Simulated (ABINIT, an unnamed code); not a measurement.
PbS (R3m), treated twice.

It takes space group R3m (No. 160, trigonal). Conventional cell: a = 4.225 Å, b = 4.225 Å, c = 10.356 Å, α = 90.00°, β = 90.00°, γ = 120.00°. Nearest to Pb lie 6 S at 2.96 to 3.02 Å. Nearest to S lie 6 Pb at 2.96 to 3.02 Å. Farther neighbours and most contacts between anions are not listed.

```xyz
2
Lattice="2.1127 1.2197 3.4519 -2.1127 1.2197 3.4519 0.0000 -2.4395 3.4519" Properties=species:S:1:pos:R:3 pbc="T T T"
Pb    0.0000    0.0000   10.1545
S     0.0000    0.0000    4.9193
```

The cell and positions are those that the Materials Project relaxed with its own functionals (PBE, PBE+U or r2SCAN), kept fixed. This is not the form that PbS usually takes at ambient conditions. Spin-orbit coupling is left out unless a run names it.

The first (ABINIT, G0W0 on LDA, norm-conserving files, 4×4×4 mesh, 78 bands, screening to 141.5 eV, Godby-Needs plasmon pole) moved the gap on the mesh from 0.33 eV to 0.70 eV.

**Question.** What gap does the second give (ABINIT, G0W0 on LDA, norm-conserving files, 4×4×4 mesh, 78 bands, screening to 141.5 eV, Engel-Farid plasmon pole)?

0.72 eV, that is +0.02 eV from the first. These two treatments agree here; that need not hold for other pole counts or grids.

In the G0W0 run levels were corrected at 2 k points alone, so a gap called «on the mesh» is the least over those, and an edge elsewhere would be missed.

The 4×4×4 mesh is coarse for this cell, which bears on the long-range parts of exchange and screening.

Measured cost of this study's runs, whether or not they are used above (ABINIT, LDA, PbS, 2 atoms, cutoff 32 Ha), all on 4 MPI ranks of AMD EPYC 7571, shared host:

| run | k-mesh | bands | screening cutoff | frequencies | runs | wall time |
| --- | --- | --- | --- | --- | --- | --- |
| SCF | 6×6×6 | – | – | – | 1 | 54 s |
| states at fixed density | 4×4×4 | 181 | – | – | 1 | 2.5 min |
| screening | 4×4×4 | 78 | 5.2 Ha | plasmon pole | 1 | 2.3 min |
| G0W0 self-energy | 4×4×4 | 78 | 5.2 Ha | plasmon pole | 2 | 16 to 24 s each |

Each time is that of one step. Some steps read the files of earlier runs, which need not all be listed here.

[Paths, hosts, dates, memory and timing lines, banners, echoed tables and standing remarks are left out of the program output.]

[Logs are printed without paths, hosts, clocks, repeated set-up lines and the standing remarks that a program may print on its own settings, such as how far it seeks lower states.]

[Runs of the session that timed out or met a known fault of the program may be left out.]

[Hosts, paths, dates, database ids (printed as entryN), source tags and the programs' standing remarks are cut or masked in the printed files.]

[G0W0 gaps are taken among the corrected bands and points alone; a level outside them can change the order at an edge.]

[Where the unnamed code stands beside ABINIT at settings called matched, ABINIT's density can come from a denser mesh and the files from another edition; pairs whose starting gaps differed by over 0.03 eV were left out, so agreement reads better than it is.]
